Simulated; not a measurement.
## NiH2O2 (model structure) sheet: optical absorption

Aim: how much light one layer of NiH2O2 (model structure) absorbs, and at which energies. The structure is a model built here, which may or may not match a known phase.

Program: an electronic-structure code. Level of theory: DFT, PBE, plane-wave PAW, default files, scalar-relativistic, independent-particle optical response without local fields. Results are calculated unless marked as measured.

Most raw output is cut from this account.

## (1) Starting point

The cell holds 5 atoms: 1 Ni, 2 O and 2 H. Its edges and angles: a = 3.036 Å, b = 3.036 Å, c = 31.379 Å, α = 90.0°, β = 90.0°, γ = 59.8°. All Mg replaced by Ni in a single layer of MgH2O2. Vacuum lies along c. The height across the vacuum is the one that the program set for its solve, not the one typed.

## (2) Relaxation

Spectra hang on bond lengths, so the cell is first brought to its minimum.

This step: DFT, PBE, plane-wave PAW, default files, scalar-relativistic, relaxation.

Input file input.yaml:

```yaml
crystal:
  lattice:
    - [3.03551772, 0.0, 0.0]
    - [1.52781565, 2.62300345, 0.0]
    - [0.0, 0.0, 19.97103023]
  atoms:
    - { symbol: Ni, position: [0.32734111, 0.33081311, 0.5], spin: 1.0 }
    - { symbol: O, position: [0.0, 0.0, 0.55013869] }
    - { symbol: O, position: [0.65815421, 0.65815421, 0.44986131] }
    - { symbol: H, position: [0.91421383, 0.07616783, 0.5948791] }
    - { symbol: H, position: [0.58198638, 0.74394038, 0.4051209] }
  periodic: [true, true, false]
magnetization:
  spin_polarized: true
kpoints:
  mp_grid: { grid: [10, 10, 1] }
scf:
  occupations: { method: fermi_dirac, width: 0.05 }
hamiltonian:
  xc: pbe
  pseudopotentials: { kind: paw }
output:
  forces: true
  stress: true
relax:
  f_tol: 0.02
  max_steps: 50
  cell: {}
```

Launch:

```bash
dft run input.yaml --threads 4 --pin off --max-ram 8192MiB --backend cpu --events-out ev --progress --plain --runs-dir out
```

It took 27 s on 4 threads of AMD EPYC 9R45, shared host; peak memory 0.81 GiB.

With the open boundary the program solves in a cell lengthened to 31.4 Å along the normal; volumes below are of that cell.

Step by step:

```tsv
step	energy less that of the first step (eV)	largest force component (eV/Å)	volume (Å³)
1	0.0000	2.2987	249.85
2	-0.1669	0.5069	256.72
3	-0.2157	0.3623	265.94
4	-0.2281	0.2465	269.80
5	-0.2262	0.5344	269.45
6	-0.2332	0.0456	268.62
7	-0.2337	0.0053	268.24
8*	-0.2579	0.0035	268.24
9	-0.2572	0.0098	270.54
10	-0.2568	0.0006	271.06
11*	-0.2593	0.0009	271.06
```

Relaxation steps marked * repeat the geometry before them on a plane-wave basis chosen anew for their cell, so energy and pressure can jump there. Relaxation step 5 was tried and not accepted.

Forces are held to the 2 operations that the run works with; a distortion that breaks them can't arise in this run.

```tsv
cell as run	before	after	change
a (Å)	3.036	3.158	+4.0 %
b (Å)	3.036	3.158	+4.0 %
γ (°)	59.78	60.00	+0.4 %
```

The atoms that moved most (Å, along periodic axes as changes of fractional coordinates times the final cell, across vacuum about the mean position):

```tsv
atom	dx	dy	dz	length
H5	0.073	-0.134	-0.069	0.167
H4	0.079	-0.131	0.069	0.167
O2	-0.072	0.078	-0.005	0.106
O3	-0.031	0.101	0.005	0.106
Ni1	-0.049	0.085	0.000	0.098
```

The relaxation ends with a largest force component of 9.4e-4 eV/Å.

## (3) Ground state and bands

First the ground state: is it a metal or has it a gap?

This step: DFT, PBE, plane-wave PAW, default files, scalar-relativistic, ground state.

The cell differs from the one that the last finished run ended in (c 31.379 → 18.930 Å).

Input file input.yaml:

```yaml
crystal:
  lattice:
    - [3.1582978402, -0.0059918063, 0.0]
    - [1.5844349408, 2.732114029, 0.0]
    - [0.0, 0.0, 18.93]
  atoms:
    - { symbol: Ni, position: [0.2963389558, 0.3618152562, 0.5], spin: 1.0 }
    - { symbol: O, position: [-0.0369868534, 0.0284843333, 0.5526135034] }
    - { symbol: O, position: [0.6296698787, 0.6951410654, 0.4473864966] }
    - { symbol: H, position: [0.9629979369, 0.0284786, 0.6037551761] }
    - { symbol: H, position: [0.629675612, 0.6951562751, 0.3962448239] }
magnetization:
  spin_polarized: true
kpoints:
  mp_grid: { grid: [10, 10, 1] }
  band_path:
    path:
      - [0.0, 0.0, 0.0]
      - [0.3333265, -0.3333265, 0.0]
      - [0.6666735, 0.3333265, 0.0]
      - [0.5, 0.5, 0.0]
      - [0.0, 0.0, 0.0]
    npoints: 15
scf:
  occupations: { method: fermi_dirac, width: 0.05 }
  n_extra_bands: 10
hamiltonian:
  xc: pbe
  pseudopotentials: { kind: paw }
output:
  forces: true
  stress: true
  populations: true
  write_bands: true
  write_density: true
  write_potential: true
  elf: true
  volumetric_format: npy
```

It took 2.5 s on 4 threads; peak memory 0.67 GiB.

This step gave:

| Item | Value |
| --- | --- |
| free energy | -7005.4487 eV |
| Fermi energy | 0.3814 eV |
| gap by band count | 1.095 eV |
| magnetization | 2.000 μB |
| absolute magnetization | 2.044 μB |
| site moments | 1.597, 0.07159, 0.07159, 0.001400, 0.001400 μB |
| electrons | 32 |
| symmetry operations | 4 |
| gap on the path | 1.095 eV |

There is a gap, 1.09 eV on the path, so no carriers' term is needed.

Both spins together. The electronic bands at the labelled points (eV, zero at the Fermi level; v1 is the highest filled band, c1 the lowest empty one):

```tsv
point	v4	v3	v2	v1	c1	c2	c3	c4
Γ	-1.25	-1.20	-0.58	-0.58	0.52	0.61	0.99	1.08
0.47 of the way	-1.28	-1.05	-1.02	-0.98	0.90	1.21	2.15	2.32
X	-1.40	-1.27	-0.99	-0.99	1.05	1.05	5.94	5.94
0.47 of the way	-1.47	-1.02	-0.99	-0.74	0.90	1.47	4.67	4.76
A1	-1.40	-1.27	-0.99	-0.99	1.05	1.05	5.94	5.94
0.53 of the way	-1.35	-1.02	-1.01	-0.98	0.96	1.26	5.07	5.18
Y	-1.47	-1.02	-0.99	-0.73	0.89	1.48	4.66	4.75
0.47 of the way	-1.35	-1.00	-0.99	-0.81	0.76	1.45	2.10	2.20
Γ	-1.25	-1.20	-0.58	-0.58	0.52	0.61	0.99	1.08
```

Spin density in the ca plane at fractional y = 0.028, with atoms of O and H within 0.2 Å of it.

Ten even steps from '0' (0.00 e/Å³) to '9' (0.26 e/Å³), each cell a mean:
```
00000000000000000000000392000000000000000000
00000000000000000000000031000000000000000000
00000000000000000000000000000000000000000000
00000000000000000000010000000000000000000000
00000000000000000000010000000000000000000000
00000000000000000000000000000000000000000000
00000000000000000000000021000000000000000000
00000000000000000000000392000000000000000000
```
Atoms in or near the plane, at fractional coordinates: O at (0.55, 0.96), H at (0.60, 0.96).

Electrostatic potential energy in the ca plane at fractional y = 0.028, with atoms of O and H within 0.2 Å of it. With pseudopotentials it is smooth inside the atoms' cores, unlike the true potential.

Ten even steps from '0' (-14 eV) to '9' (4 eV), each cell a mean:
```
99999999999999999999997000017899999999999999
99999999999999999999998403678899999999999999
99999999999999999999877899999999999999999999
99999999999999999998744699999999999999999999
99999999999999999998743699999999999999999999
99999999999999999999876799999999999999999999
99999999999999999999998514678899999999999999
99999999999999999999997000017899999999999999
```
Atoms in or near the plane, at fractional coordinates: O at (0.55, 0.96), H at (0.60, 0.96).

## (4) Spectrum

The spectrum is a sum over vertical transitions between filled and empty bands at the fixed density, so many empty bands are needed.

This step: DFT, PBE, plane-wave PAW, default files, scalar-relativistic, independent-particle optical response without local fields.

input.yaml, the sections that differ from step 3:

```yaml
kpoints:
  mp_grid: { grid: [10, 10, 1] }
scf:
  occupations: { method: gaussian, width: 0.02 }
output:
  optics:
    e_range: [0, 20]
    de: 0.05
    sigma: 0.1
    nscf_kmesh: { grid: [15, 15, 1] }
    bands: { spectra_wanted_up_to: 20 }
# crystal, magnetization, hamiltonian: as in step 3
```

Run time: 21 s. Hardware: 4 threads; peak memory 2 GiB.

Read-outs, printed or worked out from the files:

```
static polarisability along x                         : 1.343 Å
onset (0.5 % absorbance, or the direct gap if higher) : 1.688 eV
strongest absorbance peak                             : 12.61 eV
peak absorbance                                       : 9.066 %
least direct gap on the mesh                          : 1.096 eV
bands summed                                          : 76
spectra valid up to                                   : 26.24 eV
program's estimate of the k-sum error in Im epsilon   : 0.07 %
electrons in the f-sum                                : 12.52
```

The absorbance of the free sheet, E ∥ x or y has structure finer than the step of the table below, so its rows give means over 0.5 eV, whole bins alone (the curve runs from 0 to 20 eV). Peaks (eV: height): 2.30: 1.89, 5.05: 7.63, 5.40: 7.83, 12.60: 9.06, 16.40: 8.21.

Table of absorbance of the free sheet, E ∥ x or y by photon energy; means over each step:

```tsv
photon energy (eV)	absorbance of the free sheet, E ∥ x or y (%)
0.5	0
1.0	0.00575
1.5	0.205
2.0	1.25
2.5	1.09
3.0	0.431
3.5	0.801
4.0	1.61
4.5	2.72
5.0	5.96
5.5	6.51
6.0	3.01
6.5	1.48
7.0	1.39
7.5	1.58
8.0	1.96
8.5	2.49
9.0	3.42
9.5	3.82
10.0	3.98
10.5	3.99
11.0	4.29
11.5	4.69
12.0	5.42
12.5	8.16
13.0	8.38
13.5	7.33
14.0	7.19
14.5	6.07
15.0	6.32
15.5	7.19
16.0	7.91
16.5	7.92
17.0	6.42
17.5	5.36
18.0	4.89
18.5	4.10
19.0	4.39
19.5	4.92
```

The Im polarisability per area, E ∥ x or y has structure finer than the step of the table below, so its rows give means over 0.5 eV, whole bins alone (the curve runs from 0 to 20 eV). Peaks (eV: height): 2.30: 1.31, 5.05: 2.57, 5.40: 2.48, 12.60: 1.25.

The Im polarisability per area, E ∥ x or y by photon energy; means over each step:

```tsv
photon energy (eV)	Im polarisability per area, E ∥ x or y (Å)
0.5	0
1.0	0.00766
1.5	0.199
2.0	0.988
2.5	0.717
3.0	0.226
3.5	0.359
4.0	0.639
4.5	0.974
5.0	1.99
5.5	2.00
6.0	0.822
6.5	0.363
7.0	0.316
7.5	0.336
8.0	0.392
8.5	0.471
9.0	0.617
9.5	0.657
10.0	0.651
10.5	0.622
11.0	0.641
11.5	0.673
12.0	0.750
12.5	1.12
13.0	1.11
13.5	0.923
14.0	0.871
14.5	0.702
15.0	0.707
15.5	0.786
16.0	0.845
16.5	0.820
17.0	0.636
17.5	0.509
18.0	0.449
18.5	0.363
19.0	0.379
19.5	0.417
```

Table of Re polarisability per area, E ∥ x or y by photon energy:

photon energy (eV), Re polarisability per area, E ∥ x or y (Å) and a bar from the least value:
```
        0       1.34 ###########################
        1       1.48 #############################
        2       1.34 ###########################
        3       1.11 #######################
        4       1.56 ##############################
        5       1.50 #############################
        6      -0.46 
        7       0.26 ###########
        8       0.56 ###############
        9       0.63 ################
       10       0.48 ##############
       11       0.44 #############
       12       0.60 ################
       13       0.18 ##########
       14      -0.05 ######
       15       0.05 #######
       16      -0.06 ######
       17      -0.38 #
       18      -0.25 ###
       19      -0.10 #####
       20      -0.14 #####
```

## (5) What came out

| Item | Value |
| --- | --- |
| gap on the path | 1.09 eV |
| static polarisability along x | 1.34 Å |
| onset (0.5 % absorbance, or the direct gap if higher) | 1.69 eV |
| strongest absorbance peak | 12.6 eV |
| peak absorbance | 9.07 % |

In words: At this level (PBE, independent particles) the NiH2O2 sheet has a static in-plane polarisability of 1.34 Å and absorbs 1.8 % of green light at normal incidence. The absorbance passes 0.5 % only at 1.69 eV, 0.59 eV above the least direct gap: the lowest transitions are weak or forbidden for this polarisation, or few states take part. In the base run the highest peak of the absorbance is 9.1 % of normally incident light, at 12.61 eV (E ∥ x, up to 20 eV). Excitons and phonon-assisted transitions are missing, and so are local fields; PBE gaps are as a rule too small, which pulls the onset down and the polarisability up. In the base run ε includes the program's bounded estimate of what the bands above those summed add. The magnetic state comes from one start and need not be the lowest. In the base run the cell is 18.9 Å high, and the in-plane polarisability is (ε − 1) times that height over 4π; a run in another cell uses its own height.

[Logs are printed without paths, hosts, clocks, repeated set-up lines and the standing remarks that a program may print on its own settings, such as how far it seeks lower states.]

[Hosts, paths, dates, database ids (printed as entryN), source tags and the programs' standing remarks are cut or masked in the printed files.]
